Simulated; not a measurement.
# The substitutional impurity Co_Al in AlN (F-43m) at charge −2, part 2 of 2

One charge state (−2) of a substitutional impurity in AlN (F-43m), run in a cell of 54 host atoms with 1 Al taken out and 1 Co put in.

Plane-wave PAW DFT, r2SCAN; relaxation and single points of a defect supercell at fixed charge in a uniform background.

So far: Starting point; Relaxation, r2SCAN.

## Step 3: Levels and charges at this geometry

Level of this step: plane-wave PAW DFT, r2SCAN; single point of a charged defect supercell on the structure relaxed with r2SCAN; PAW set soft_1.

Defect states can disperse in a cell of this size, so the energy is taken again at a 2×2×2 shifted mesh, on the relaxed structure. This run also reports how far each state near the gap is spread, and the spin density at the nuclei.

The sampling is now a 2×2×2 shifted mesh.

The input, qm2_M2.point/input.yaml:

```yaml
crystal:
  checkpoint: "../qm2_M2.relax.run"
  host: checkpoint
total_charge: -2
basis:
  ecutwfc: 500
  xc_grid: 2
hamiltonian:
  xc: r2scan
  pseudopotentials: { kind: paw, paw: { folder: soft_1 } }
kpoints:
  mp_grid: { grid: [2, 2, 2], shift: [0.5, 0.5, 0.5] }
magnetization:
  spin_polarized: true
  initial_magnetization: 2
  spin_locking: { lock_magnetization: hard }
scf:
  occupations: { method: fermi_dirac, width: 0.01 }
  max_iter: 100
output:
  forces: true
  eigenvalues: true
  charged_corrections:
    epsilon: 4.64
    static_epsilon: 8.51
    defect_position: [0.333333, 0.666667, 0.666667]
  eigenstates: { localisation: true }
  populations: true
  efg: {}
checkpoint:
  read: "../qm2_M2.relax.run"
  write: "../qm2_M2.point.run"
  compress: false
  write_wavefunctions: false
  write_every: 100000
```

The run is started by

```bash
$ dft run input.yaml --threads 4 --pin off --max-ram 7536MiB --backend cpu --events-out ev --progress --plain --runs-dir out
```

Numbers of over 12 decimals in the logs are rounded to 6 here.

The log of the run:

```text
[...]
crystal.checkpoint: the structure is that of <dir>, a `relax` run, at its step 11: its result, under r2scan at a charge of -2 e; 54 atoms read, 1 with a starting moment; crystal.structure_sha256 for this input is
[...]
Crystal: 54 atoms, lattice volume = 563.102 Å³
Basis set: ecut = 500 eV, 14331 PW (Γ), exchange–correlation on 144×144×144 points (8 copies of the dense FFT grid, shifted against one another)
Bands: 171, of which v1, the nominal top of the filled ones, is band 116 counted from 1 (115 counted from 0)
Symmetry: 1 space group operations
[...]
k-points: 4 of 8 (time reversal used)
[...]
Stability of the state it starts from, as read at its close in the collinear treatment: not read, because the mixer in use, unlike msr1, does not test its closes by its own steps (another_mixer); its run was given moments
Starting moments: Σ|m| = 2 μB on 1 of 54 sites; this step starts from the density that it was given
[...]
SCF iter  11: F=-29634.888752 eV  HF=-29634.888752 eV  |F-HF|=1.10e-7  |Δ(HF+E_count)|=   1.36e-6  Δρ=3.05e-6 (↑2.58e-6 ↓3.05e-6)  dr2=8.71e-8  dr2_τ=7.75e-10  dr2_m=1.72e-9  M=2.000 μB ∫|m|=2.300 μB  ethr=4.31e-11  ⟨swp⟩=14.0  Hψ=8551  notcnv=0
SCF 1 converged in 11 iterations: F = -29634.888752 eV  dr2 = 8.71e-8
[...]
this state was not tested for a lower state beside it, because the mixer in use, unlike msr1, does not test its closes by its own steps (another_mixer; see scf.mixing.algorithm and scf.lower_state_search)
SCF converged after 11 iterations
Magnetization: 2.0000 μB (117.0000 up, 115.0000 down)
Absolute magnetization: 2.3001 μB (∫|ρ↑−ρ↓|, with the PAW one-centre terms)
[...]
Per-site moments (μB) at R_I (Å): [(-0.000223803, 0.777833), (-1.8690242854012367e-6, 0.782116), (-0.000339092, 0.777461), [... 51 left out ...]
Free energy (F): -29634.888752 eV
[...]
Internal energy: -29634.888752 eV  (E = F + TS)
E sigma→0 (E₀):  -29634.888752 eV
Fermi energy:    10.812773 (↑ 10.433934, ↓ 10.812773) eV
[...]
--- Forces (eV/Å), atoms counted from 1 ---
  atom   1  Al     0.05444862     0.03750374     0.03924736
  atom   2  N     -0.04627401    -0.03251403    -0.03154259
  [... 2 atoms left out ...]
  atom   5  Al     0.08314182    -0.00587407     0.02785066
  [... 7 atoms left out ...]
  atom  13  Al     0.07673176     0.02639361    -0.00614579
  [... 4 atoms left out ...]
  atom  18  N     -0.02237512     0.12031266     0.10976350
  [... 2 atoms left out ...]
  atom  21  Al     0.02579767    -0.02692603     0.08975119
  [... 3 atoms left out ...]
  atom  25  Al     0.02664529     0.07786954    -0.01213054
  [... 4 atoms left out ...]
  atom  30  N      0.12104899    -0.02562245     0.10716560
  [... 3 atoms left out ...]
  atom  34  N      0.10360828     0.10013755    -0.02521256
  atom  35  Co    -0.14991325    -0.15357565    -0.18139525
  atom  36  N     -0.08214958    -0.08543114    -0.10050195
  [... 10 atoms left out ...]
  atom  47  Al    -0.01444498     0.08911624     0.02745426
  [... 7 atoms left out ...]
  max |Σ_I F_I| component: 9.24e-3 eV/Å
--- PAW observables at the nuclei: V_zz in 10²¹ V/m², potentials from the cell's mean, atoms counted from 1 ---
  [... 8 lines on atoms farther from the defect left out ...]
  atom   5  Al V_zz =    -1.777832   η = 0.2099   by run symmetry: allowed
            electrostatic potential = -1231.169890 V   contact ρ = 10108.365581 e/Å³   contact ρ_s (e/Å³): all electrons -0.006861, valence -0.006425
  [... 14 lines on atoms farther from the defect left out ...]
  atom  13  Al V_zz =    -1.769403   η = 0.2136   by run symmetry: allowed
[...]
atom  18  N  V_zz =    -0.099936   η = 0.4152   by run symmetry: allowed
[...]
atom  21  Al V_zz =    -1.792421   η = 0.1935   by run symmetry: allowed
[...]
atom  25  Al V_zz =    -1.775258   η = 0.2090   by run symmetry: allowed
[...]
atom  30  N  V_zz =    -0.100005   η = 0.4775   by run symmetry: allowed
[...]
atom  34  N  V_zz =    -0.098593   η = 0.5092   by run symmetry: allowed
[...]
atom  35  Co V_zz =    -2.595067   η = 0.0403   by run symmetry: allowed
[...]
atom  36  N  V_zz =    -0.549731   η = 0.0115   by run symmetry: allowed
[...]
atom  47  Al V_zz =    -1.789928   η = 0.2003   by run symmetry: allowed
[...]
--- Charged-cell corrections in eV (Makov–Payne, q = -2.000 e, ε = 4.640 of the electrons, 8.510 with the ions) ---
[...]
E_corr1          = +2.170906  (monopole, q²α_M/2εL)
  F Makov-Payne    = n/a  (the rows are of the electrons' constant alone; dft place-levels tells what screens the charge)
[...]
--- Band table (eV; the first three rows and the last of 8) ---
[...]
[... further k-points left out ...]
--- Löwdin populations: 54 sites ---
  site symbol       q [e]    m [muB]
     0     Al      1.9104    -0.0026
     1      N      6.0595    -0.0001
  [... 2 atoms left out ...]
     4     Al      1.9345     0.0031
  [... 7 atoms left out ...]
    12     Al      1.9343     0.0032
  [... 4 atoms left out ...]
    17      N      6.1090     0.0324
  [... 2 atoms left out ...]
    20     Al      1.9344     0.0031
  [... 3 atoms left out ...]
    24     Al      1.9343     0.0032
  [... 4 atoms left out ...]
    29      N      6.1091     0.0324
  [... 3 atoms left out ...]
    33      N      6.1091     0.0324
    34     Co     16.0729     1.8626
    35      N      6.1138     0.0416
  [... 10 atoms left out ...]
    46     Al      1.9345     0.0030
  [... 7 atoms left out ...]
  spilling = 0.008499 (of n_electrons = 232.000000)
```

The job ended after 2.3 min (4 threads of Arm Neoverse V1, shared host; peak memory 3.1 GiB).

The column dr2 measures how far the density is from self-consistency, as an energy; F and HF (Harris–Foulkes) agree once it is small.

Under r2SCAN at a 2×2×2 shifted mesh the largest force component on this structure is 0.18 eV/Å, so it isn't at rest in these settings.

From eigenstates.tsv, first k-point; energies on the run's zero. The participation number counts the atoms that a state is spread over, of 54; bands count from 0.

```
spin  band  energy (eV)  occupation  participation  largest share on  share
down   109        6.590        1.00           34.3               N38   0.04
down   110        7.128        1.00            6.5               N34   0.33
down   111        7.131        1.00            6.5               N30   0.26
down   112        9.934        1.00            1.4              Co35   0.85
down   113        9.939        1.00            1.4              Co35   0.85
down   114       10.472        1.00            2.3              Co35   0.66
down   115       11.728        0.00            9.5              Co35   0.31
down   116       11.730        0.00            9.7              Co35   0.30
down   117       11.957        0.00           47.1              Al37   0.04
down   118       12.123        0.00           51.8               N40   0.03
down   119       12.276        0.00           15.3              Co35   0.23
  up   111        6.662        1.00           23.8              Co35   0.11
  up   112        8.841        1.00            1.9              Co35   0.71
  up   113        8.852        1.00            1.9              Co35   0.71
  up   114        9.154        1.00            2.1              Co35   0.67
  up   115        9.162        1.00            2.1              Co35   0.67
  up   116        9.543        1.00            2.2              Co35   0.66
  up   117       11.936        0.00           47.7              Al37   0.04
  up   118       12.017        0.00           48.1              Al27   0.03
  up   119       12.018        0.00           48.1              Al11   0.03
  up   120       12.101        0.00           52.8                N2   0.03
  up   121       12.775        0.00           44.7              Al11   0.03
```

Under r2SCAN at the first k-point of a 2×2×2 shifted mesh, the highest filled state is spin down, spread over 2 of 54 atoms, and the lowest empty one, 1.26 eV above it, is spin down, spread over 10 of 54 atoms.

Valence electrons by atom (Löwdin), nearest atoms first, with the excess over far atoms of the same element, which can also hold differences between inequivalent host sites (the log counts sites from 0):

```
atom  distance from the centre (Å)  electrons  excess
Co35                          0.13     16.073       -
 N18                          2.04      6.109   0.043
 N30                          2.04      6.109   0.043
 N34                          2.04      6.109   0.043
 N36                          2.07      6.114   0.048
Al13                          3.06      1.934   0.023
 Al5                          3.06      1.934   0.023
Al25                          3.06      1.934   0.022
```

The largest moments in the atoms' spheres: Co35 1.67, N36 0.03, N18 0.02, N30 0.02, N34 0.02, N20 0.00 μB.

Contact couplings A = (2/3) μ0 ge μB gN μN ρs / (2S h), for each element's most abundant magnetic isotope:

```
atom  isotope  distance from the centre (Å)  contact spin density (e/Å³)  A (MHz)
Co35     59Co                          0.13                        -1.08    -85.0
Al53     27Al                          3.08                       0.0373      3.2
Al31     27Al                          3.08                       0.0373      3.2
Al23     27Al                          3.08                       0.0371      3.2
 N30      14N                          2.04                        0.128      3.1
 N18      14N                          2.04                        0.128      3.1
 N34      14N                          2.04                        0.127      3.0
 N36      14N                          2.07                       0.0372      0.9
 N20      14N                          4.76                       0.0343      0.8
 N50      14N                          4.76                       0.0342      0.8
```

From the caveats of place-levels on the r2SCAN run of this state at a 2×2×2 shifted mesh, each cut to its opening words:

- charge −2 (2 μB): it parts from the run that its charge is read beside by 2 carriers, of which the mean alone is read, by its potential at epsilon 4.64, taken for that of held [...]
- charge −2 (2 μB): a band-filling correction moves a carrier to the host's band edge, which changes its energy by -0.503 eV
- charge −2 (2 μB): its alignment with the host at atomic sites is doubtful: the mean over the far sites moves by +0.2909 eV from their farther parts to their nearer, more than [...]
- charge −2 (2 μB): flagged: stability check not made

## Step 4: Results

| Item | Value |
| --- | --- |
| charge | −2 |
| total moment | 2.00 μB, locked in the input |
| energy gained in the first finished relaxation of this state as set up | 2.65 eV, from the randomly displaced start |
| largest displacement from the ideal sites | 0.18 Å |
| neighbours of Co35 | N 1.94, N 2.09, N 2.09, N 2.09, Al 2.97, Al 2.97, Al 2.97 Å |
| move of Co35 off its site | 0.13 Å |
| highest filled state at the first k-point | spin down, spread over 2 of 54 atoms |
| lowest empty state at the first k-point | 1.26 eV above it, spin down, spread over 10 of 54 atoms |
| largest moment in an atom's sphere | 1.67 μB on Co35 |

In words: At charge −2 the cell relaxes by 2.65 eV from its start (a figure that depends in part on that start) in its first finished relaxation; after the last one (r2SCAN) atoms stand up to 0.18 Å from the ideal sites; at the first k-point the highest filled state is spread over 2 of 54 atoms and the lowest empty one lies 1.26 eV above it. place-levels (r2SCAN) holds charge −2 at 2 μB (lowest) and 0 μB (1.46 eV over the lowest), and puts (−1/−2) at 4.21 eV (with band filling) above the valence top, with a gap of 3.92 eV. The energy fell by 2.648 eV from the randomly displaced start; against the sites as typed, N36 ends farthest off, by 0.18 Å, once the mean shift is taken out. Against a neutral run at the same places, place-levels reads the difference in charge as narrow (1.10 Å where it is widest against the cell, wide from 1.31 Å); the carrier so read can be that of either run. Under r2SCAN at a 2×2×2 shifted mesh, the place-levels run that reads this state adds a band-filling term of -0.50 eV, which it does where it finds carriers beyond a band edge of the host. What this leaves open: r2SCAN makes the gap too small and tends to spread out bound carriers; force components of up to 0.18 eV/Å remain in a run at the final settings.

[Logs are printed without paths, hosts, clocks, repeated set-up lines and the standing remarks that a program may print on its own settings, such as how far it seeks lower states.]

[Hosts, paths, dates, database ids (printed as entryN), source tags and the programs' standing remarks are cut or masked in the printed files.]

[A defect's name tells the site on which it was built; relaxed atoms can leave that site.]

[For some hosts the program warned that the k-mesh of the response run may be too coarse for force constants and the static dielectric constant; such warnings are not shown here.]
